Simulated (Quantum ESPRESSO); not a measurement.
# GaAs (F-43m): what a setting does to the phonons

Wanted: convergence of the phonon frequencies of GaAs (F-43m).

Calculated with Quantum ESPRESSO 7.5; DFT LDA, scalar-relativistic, plane waves, GBRV ultrasoft pseudopotentials.

## Step 1: The structure

The structure is cubic, space group F-43m (No. 216). The conventional cell has a = 5.654 Å, b = 5.654 Å, c = 5.654 Å, α = 90.00°, β = 90.00°, γ = 90.00°. Ga has 4 As at 2.45 Å nearest. As has 4 Ga at 2.45 Å nearest. Farther neighbours are not listed.

Structure file:

```
CELL_PARAMETERS angstrom
-2.82685 0.00000 2.82685
0.00000 2.82685 2.82685
-2.82685 2.82685 0.00000
ATOMIC_POSITIONS crystal
Ga 0.00000 0.00000 0.00000
As 0.25000 0.25000 0.25000
```

## Step 2: A probe with smearing

A cheap run with smearing and empty bands tells whether the crystal has a gap, which decides between fixed occupations and smearing later on.

The input, probe.in:

```
 &control
    calculation='scf',
    prefix='x',
    outdir='./tmp',
    pseudo_dir='./pseudo',
    tprnfor=.true.,
    tstress=.true.,
    verbosity='high',
 /
 &system
    ibrav=2,
    celldm(1)=10.68394459,
    nat=2,
    ntyp=2,
    ecutwfc=50.0,
    ecutrho=400.0,
    occupations='smearing',
    smearing='gaussian',
    degauss=0.01,
 /
 &electrons
    conv_thr=1.0d-07,
    mixing_beta=0.7,
    electron_maxstep=100,
 /
ATOMIC_SPECIES
 Ga     69.7230  Ga.upf
 As     74.9216  As.upf
ATOMIC_POSITIONS crystal
 Ga     0.000000000   0.000000000   0.000000000
 As     0.250000000   0.250000000   0.250000000
K_POINTS automatic
 6 6 6 0 0 0
```

Launch:

```console
OMP_NUM_THREADS=1 mpirun -n 8 pw.x -nk 8 -in probe.in > probe.out
```

Output:

```text
[banners, grids, parts of the stress and lines that vanish by symmetry left out]
Program PWSCF v.7.5
     bravais-lattice index     =            2
     lattice parameter (alat)  =      10.6839  a.u.
[...]
kinetic-energy cutoff     =      50.0000  Ry
     charge density cutoff     =     400.0000  Ry
     scf convergence threshold =      1.0E-07
[...]
Exchange-correlation= SLA  PZ   NOGX NOGC
                           (   1   1   0   0   0   0   0)
[...]
24 Sym. Ops. (no inversion) found
[...]
(     0          1          0      )
                  (     0          0          1      )
[...]
(  0.0000000  1.0000000  0.0000000 )
                  (  0.0000000  0.0000000  1.0000000 )
[...]
(     1          0         -1      )
                  (     0          0         -1      )
[...]
(  0.0000000  1.0000000  0.0000000 )
[...]
(    -1          0          1      )
                  (    -1          0          0      )
[...]
(  0.0000000  0.0000000  1.0000000 )
                  (  0.0000000 -1.0000000  0.0000000 )
[...]
number of k points=    16  Gaussian smearing, width (Ry)=  0.0100
[...]
End of self-consistent calculation
[...]
the Fermi energy is     7.1527 ev
!    total energy              =    -454.82494453 Ry
[...]
convergence has been achieved in  10 iterations
[...]
atom    1 type  1   force =     0.00000000   -0.00000000    0.00000000
     atom    2 type  2   force =    -0.00000000    0.00000000   -0.00000000
[...]
Total force =     0.000000     Total SCF correction =     0.000000
[...]
total   stress  (Ry/bohr**3)                   (kbar)     P=      -21.98
[...]
XML data file, charge density, pseudopotentials, collected wavefunctions

   JOB DONE.
```

Wall time 2.9 s (8 MPI ranks of Arm Neoverse V2, shared host); 23 s of CPU time.

Numbers from this step:

```
volume per atom   : 22.59 Å³
pressure          : -2.198 GPa
gap on the k-mesh : 0.2854 eV
```

A gap of 0.29 eV on this mesh is too small to trust, so smearing is kept; the start stands at -2.2 GPa.

## Step 3: Relaxing the cell and atoms

The relaxation runs at a cutoff a fifth above that of the response, since stress converges more slowly with the basis than frequencies do. Forces and stress are brought to rest with tight thresholds.

The input, relax.in:

```
 &control
    calculation='vc-relax',
    prefix='x',
    outdir='./tmp',
    pseudo_dir='./pseudo',
    tprnfor=.true.,
    tstress=.true.,
    forc_conv_thr=2.0d-05,
    etot_conv_thr=1.0d-07,
    nstep=40,
 /
 &system
    ibrav=2,
    celldm(1)=10.68394459,
    nat=2,
    ntyp=2,
    ecutwfc=60,
    ecutrho=480.0,
    occupations='smearing',
    smearing='gaussian',
    degauss=0.002,
 /
 &electrons
    conv_thr=1.0d-11,
    mixing_beta=0.7,
    electron_maxstep=100,
 /
 &ions
 /
 &cell
    press_conv_thr=0.2,
 /
ATOMIC_SPECIES
 Ga     69.7230  Ga.upf
 As     74.9216  As.upf
ATOMIC_POSITIONS crystal
 Ga     0.000000000   0.000000000   0.000000000
 As     0.250000000   0.250000000   0.250000000
K_POINTS automatic
 10 10 10 0 0 0
```

Launch:

```console
OMP_NUM_THREADS=1 mpirun -n 8 pw.x -nk 8 -in relax.in > relax.out
```

Output:

```text
[banners, grids, parts of the stress and lines that vanish by symmetry left out]
[banner, memory and clock lines left out]
Program PWSCF v.7.5

[...]
kinetic-energy cutoff     =      60.0000  Ry
     charge density cutoff     =     480.0000  Ry
     scf convergence threshold =      1.0E-11
[...]
energy convergence thresh.=      1.0E-07
     force convergence thresh. =      2.0E-05
     press convergence thresh. =      2.0E-01
     Exchange-correlation= SLA  PZ   NOGX NOGC
                           (   1   1   0   0   0   0   0)
[...]
24 Sym. Ops. (no inversion) found
[...]
number of k points=    47  Gaussian smearing, width (Ry)=  0.0020
[...]
End of self-consistent calculation
[...]
the Fermi energy is     7.1048 ev
!    total energy              =    -454.82741078 Ry
[...]
convergence has been achieved in  14 iterations
[...]
atom    1 type  1   force =    -0.00000000   -0.00000000    0.00000000
     atom    2 type  2   force =     0.00000000    0.00000000   -0.00000000
     Total force =     0.000000     Total SCF correction =     0.000000
[...]
total   stress  (Ry/bohr**3)                   (kbar)     P=      -16.48
[...]
number of bfgs steps    =   0
[...]
CELL_PARAMETERS (alat= 10.68394459)
[...]
ATOMIC_POSITIONS (crystal)
Ga               0.0000000000       -0.0000000000       -0.0000000000
As               0.2500000000        0.2500000000        0.2500000000
[...]
New effective cutoffs (rho, wfc):  482.40   60.34
[...]
End of self-consistent calculation
[...]
the Fermi energy is     7.2723 ev
!    total energy              =    -454.82764617 Ry
[...]
convergence has been achieved in   6 iterations
[...]
atom    1 type  1   force =     0.00000000   -0.00000000   -0.00000000
     atom    2 type  2   force =    -0.00000000    0.00000000    0.00000000
     Total force =     0.000000     Total SCF correction =     0.000000
[...]
total   stress  (Ry/bohr**3)                   (kbar)     P=      -10.82
[...]
number of bfgs steps    =   1
[...]
CELL_PARAMETERS (alat= 10.68394459)
[...]
ATOMIC_POSITIONS (crystal)
Ga              -0.0000000000       -0.0000000000       -0.0000000000
As               0.2500000000        0.2500000000        0.2500000000
[...]
New effective cutoffs (rho, wfc):  486.49   60.85
[...]
End of self-consistent calculation
[...]
the Fermi energy is     7.5269 ev
!    total energy              =    -454.82780448 Ry
[...]
convergence has been achieved in   8 iterations
[...]
atom    1 type  1   force =     0.00000000   -0.00000000    0.00000000
     atom    2 type  2   force =    -0.00000000    0.00000000   -0.00000000
     Total force =     0.000000     Total SCF correction =     0.000000
[...]
total   stress  (Ry/bohr**3)                   (kbar)     P=       -1.83
[...]
number of bfgs steps    =   2
[...]
CELL_PARAMETERS (alat= 10.68394459)
[...]
ATOMIC_POSITIONS (crystal)
[...]
New effective cutoffs (rho, wfc):  487.32   60.95
[...]
End of self-consistent calculation
[...]
the Fermi energy is     7.5786 ev
!    total energy              =    -454.82780912 Ry
[...]
convergence has been achieved in   7 iterations
[...]
atom    1 type  1   force =     0.00000000    0.00000000   -0.00000000
     atom    2 type  2   force =     0.00000000   -0.00000000    0.00000000
     Total force =     0.000000     Total SCF correction =     0.000000
[...]
total   stress  (Ry/bohr**3)                   (kbar)     P=        0.05
[...]
number of bfgs steps    =   3
[...]
small trust_radius: resetting bfgs history
[...]
CELL_PARAMETERS (alat= 10.68394459)
[...]
ATOMIC_POSITIONS (crystal)
[...]
New effective cutoffs (rho, wfc):  487.32   60.95
[...]
End of self-consistent calculation
[...]
the Fermi energy is     7.5781 ev
!    total energy              =    -454.82780912 Ry
[...]
convergence has been achieved in   4 iterations
[...]
atom    1 type  1   force =    -0.00000000   -0.00000000    0.00000000
     atom    2 type  2   force =     0.00000000    0.00000000   -0.00000000
     Total force =     0.000000     Total SCF correction =     0.000000
[...]
total   stress  (Ry/bohr**3)                   (kbar)     P=        0.03
[...]
bfgs converged in   5 scf cycles and   4 bfgs steps
[...]
End of BFGS Geometry Optimization
     Final enthalpy           =    -454.8278091181 Ry
     File ./tmp/x.bfgs deleted, as requested
[...]
CELL_PARAMETERS (alat= 10.68394459)
[...]
ATOMIC_POSITIONS (crystal)
Ga              -0.0000000000       -0.0000000000       -0.0000000000
As               0.2500000000        0.2500000000        0.2500000000
[...]
Final scf calculation at the relaxed structure.
[...]
kinetic-energy cutoff     =      60.0000  Ry
     charge density cutoff     =     480.0000  Ry
     scf convergence threshold =      1.0E-13
[...]
press convergence thresh. =      2.0E-01
     Exchange-correlation= SLA  PZ   NOGX NOGC
                           (   1   1   0   0   0   0   0)
[...]
24 Sym. Ops. (no inversion) found
[...]
number of k points=    47  Gaussian smearing, width (Ry)=  0.0020
[...]
End of self-consistent calculation
[...]
the Fermi energy is     7.5782 ev
!    total energy              =    -454.82774895 Ry
[...]
convergence has been achieved in  16 iterations
[...]
atom    1 type  1   force =     0.00000000    0.00000000   -0.00000000
     atom    2 type  2   force =     0.00000000    0.00000000    0.00000000
     Total force =     0.000000     Total SCF correction =     0.000000
[...]
total   stress  (Ry/bohr**3)                   (kbar)     P=        0.22
[...]
XML data file, charge density, pseudopotentials, collected wavefunctions
```

Wall time 31 s (8 MPI ranks).

Step by step:

| step | energy less that of the first step (eV) | largest force (eV/Å) | pressure (GPa) | volume (Å³) |
| --- | --- | --- | --- | --- |
| 1 | 0.0000 | 0.0000 | -1.65 | 45.18 |
| 2 | -0.0032 | 0.0000 | -1.08 | 44.80 |
| 3 | -0.0054 | 0.0000 | -0.18 | 44.24 |
| 4 | -0.0054 | 0.0000 | 0.01 | 44.12 |
| 5 | -0.0054 | 0.0000 | 0.00 | 44.12 |
| 6 | -0.0046 | 0.0000 | 0.02 | 44.12 |

| conventional cell, symmetrised | before | after | change |
| --- | --- | --- | --- |
| a (Å) | 5.654 | 5.609 | -0.8 % |
| b (Å) | 5.654 | 5.609 | -0.8 % |
| c (Å) | 5.654 | 5.609 | -0.8 % |
| volume (Å³/atom) | 22.59 | 22.06 | -2.3 % |

Final coordinates:

```cif
data_structure
_symmetry_space_group_name_H-M 'P 1'
_symmetry_Int_Tables_number 1
_cell_length_a 3.9664
_cell_length_b 3.9664
_cell_length_c 3.9664
_cell_angle_alpha 60.000
_cell_angle_beta 60.000
_cell_angle_gamma 60.000
_cell_volume 44.12
loop_
_atom_site_label
_atom_site_type_symbol
_atom_site_fract_x
_atom_site_fract_y
_atom_site_fract_z
_atom_site_occupancy
Ga1 Ga 0.00000 0.00000 0.00000 1
As2 As 0.25000 0.25000 0.25000 1
```

The last row of the table of steps is pw.x's closing run on a basis chosen anew for the final cell, so its energy can jump.

Numbers from this step:

```
volume per atom   : 22.06 Å³
pressure          : 0.02200 GPa
gap on the k-mesh : 0.4672 eV
```

The volume changes by -2.3 % from the cell with which this run began.

## Step 4: Ground state

The response is built on this ground state, so it is converged far tighter than an energy would need. Smearing stays on, as the first look found no gap above 0.3 eV.

The input, scf.in:

```
 &control
    calculation='scf',
    prefix='x',
    outdir='./tmp',
    pseudo_dir='./pseudo',
    tprnfor=.true.,
    tstress=.true.,
 /
 &system
    ibrav=2,
    celldm(1)=10.60017176,
    nat=2,
    ntyp=2,
    ecutwfc=50.0,
    ecutrho=400.0,
    occupations='smearing',
    smearing='gaussian',
    degauss=0.002,
 /
 &electrons
    conv_thr=1.0d-12,
    mixing_beta=0.7,
    electron_maxstep=100,
 /
ATOMIC_SPECIES
 Ga     69.7230  Ga.upf
 As     74.9216  As.upf
ATOMIC_POSITIONS crystal
 Ga     0.000000000   0.000000000   0.000000000
 As     0.250000000   0.250000000   0.250000000
K_POINTS automatic
 10 10 10 0 0 0
```

Launch:

```console
OMP_NUM_THREADS=1 mpirun -n 8 pw.x -nk 8 -in scf.in > scf.out
```

Output:

```text
[banners, grids, parts of the stress and lines that vanish by symmetry left out]
[banner, memory and clock lines left out]
Program PWSCF v.7.5

[...]
kinetic-energy cutoff     =      50.0000  Ry
     charge density cutoff     =     400.0000  Ry
     scf convergence threshold =      1.0E-12
[...]
Exchange-correlation= SLA  PZ   NOGX NOGC
                           (   1   1   0   0   0   0   0)
[...]
24 Sym. Ops. (no inversion) found
[...]
number of k points=    47  Gaussian smearing, width (Ry)=  0.0020
[...]
End of self-consistent calculation
[...]
the Fermi energy is     7.5787 ev
!    total energy              =    -454.82724553 Ry
[...]
convergence has been achieved in  16 iterations
[...]
atom    1 type  1   force =     0.00000000   -0.00000000    0.00000000
     atom    2 type  2   force =    -0.00000000    0.00000000   -0.00000000
     Total force =     0.000000     Total SCF correction =     0.000000
[...]
total   stress  (Ry/bohr**3)                   (kbar)     P=       -0.22
[...]
XML data file, charge density, pseudopotentials, collected wavefunctions
```

Wall time 7.1 s (8 MPI ranks); 56 s of CPU time.

This step gave:

```
pressure          : -0.02200 GPa
gap on the k-mesh : 0.4673 eV
```

The cell stands at -0.022 GPa, close enough for phonons.

## Step 5: Self-consistent run for the response

The smeared run left no partial occupations, so the cell has a gap; with fixed occupations the field response becomes possible.

scf.in: that of step 4 with these lines changed.

```diff
@@ -15,5 +15,4 @@
     ecutrho=400.0,
-    occupations='smearing',
-    smearing='gaussian',
-    degauss=0.002,
+    occupations='fixed',
+    nbnd=14,
  /
```

Output:

```text
[banners, grids, parts of the stress and lines that vanish by symmetry left out]
[banner, memory and clock lines left out]
Program PWSCF v.7.5

[...]
kinetic-energy cutoff     =      50.0000  Ry
     charge density cutoff     =     400.0000  Ry
     scf convergence threshold =      1.0E-12
[...]
Exchange-correlation= SLA  PZ   NOGX NOGC
                           (   1   1   0   0   0   0   0)
[...]
24 Sym. Ops. (no inversion) found
[...]
number of k points=    47
[...]
End of self-consistent calculation
[...]
highest occupied, lowest unoccupied level (ev):     7.2760    7.7433
!    total energy              =    -454.82724553 Ry
[...]
convergence has been achieved in  16 iterations
[...]
atom    1 type  1   force =     0.00000000    0.00000000    0.00000000
     atom    2 type  2   force =     0.00000000    0.00000000    0.00000000
     Total force =     0.000000     Total SCF correction =     0.000000
[...]
total   stress  (Ry/bohr**3)                   (kbar)     P=       -0.22
[...]
XML data file, charge density, pseudopotentials, collected wavefunctions
```

It took 6.7 s on 8 MPI ranks; 53 s of CPU time.

(Part 1 of 4 ends here.)

[Host names and launcher messages were left out of these logs when they were recorded.]

[Logs are printed without paths, hosts, clocks, repeated set-up lines and the standing remarks that a program may print on its own settings, such as how far it seeks lower states.]

[Hosts, paths, dates, database ids (printed as entryN), source tags and the programs' standing remarks are cut or masked in the printed files.]
